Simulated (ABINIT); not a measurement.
Selenium (P3_121, 3 atoms a cell), treated twice.

Symmetry: P3_121, No. 152, trigonal system. Conventional cell: a = 4.366 Å, b = 4.366 Å, c = 4.954 Å, α = 90.00°, β = 90.00°, γ = 120.00°. Nearest to Se lie 2 Se at 2.37 Å.

```
Se
1.0
     4.36620    0.00000    0.00000
    -2.18310    3.78124    0.00000
     0.00000    0.00000    4.95360
Se
3
Direct
  0.22540 0.00000 0.33333
  0.00000 0.22540 0.66667
  0.77460 0.77460 0.00000
```

The cell and positions come from the Crystallography Open Database and are kept as given unless a step says otherwise.

The first (ABINIT, G0W0 on PBE, norm-conserving files, 3×3×2 mesh, 111 bands, screening to 106.1 eV, Godby-Needs plasmon pole) moved the gap on the mesh from 1.26 eV to 1.91 eV.

**Question.** What gap does the second give (ABINIT, evGW on PBE, norm-conserving files, 3×3×2 mesh, 111 bands, screening to 106.1 eV, Godby-Needs plasmon pole, carried to self-consistency)?

2.14 eV, that is +0.23 eV from the first. Updating W too weakens the screening and widens the gap further.

A denser mesh or path gives a starting gap of 1.03 eV: the GW mesh misses a band edge, so its gaps are not the fundamental one.

The 3×3×2 mesh is coarse for this cell, which bears on the long-range parts of exchange and screening.

Measured cost of this study's runs, whether or not they are used above (ABINIT, PBE, Se, 3 atoms, cutoff 48 Ha), on shared hosts:

| run | k-mesh | bands | screening cutoff | frequencies | hardware | runs | wall time |
| --- | --- | --- | --- | --- | --- | --- | --- |
| SCF | 3×3×4 | – | – | – | 8 MPI ranks of Arm Neoverse V1 | 1 | 30 s |
| states at fixed density | 3×3×2 | 121 | – | – | 6 MPI ranks of Arm Neoverse V1 | 1 | 32 s |
| screening | 3×3×2 | 111 | 3.9 Ha | plasmon pole | 8 MPI ranks of Arm Neoverse V1 | 1 | 33 s |
| G0W0 self-energy | 3×3×2 | 111 | 3.9 Ha | plasmon pole | 8 MPI ranks of Arm Neoverse V1 | 1 | 5.8 s |
| screening, one cycle | 3×3×2 | 111 | 3.9 Ha | plasmon pole | 8 MPI ranks of Arm Neoverse V1 | 6 | 13 to 23 s each |
| evGW self-energy, one cycle | 3×3×2 | 111 | 3.9 Ha | plasmon pole | 8 MPI ranks of Arm Neoverse V1 | 3 | 28 s each |

Each time is that of one step. Some steps read the files of earlier runs, which need not all be listed here.

[Paths, hosts, dates, memory and timing lines, banners, echoed tables and standing remarks are left out of the program output.]

[Logs are printed without paths, hosts, clocks, repeated set-up lines and the standing remarks that a program may print on its own settings, such as how far it seeks lower states.]

[Runs of the session that timed out or met a known fault of the program may be left out.]

[Hosts, paths, dates, database ids (printed as entryN), source tags and the programs' standing remarks are cut or masked in the printed files.]

[G0W0 gaps are taken among the corrected bands and points alone; a level outside them can change the order at an edge.]

[Where the unnamed code stands beside ABINIT at settings called matched, ABINIT's density can come from a denser mesh and the files from another edition; pairs whose starting gaps differed by over 0.03 eV were left out, so agreement reads better than it is.]
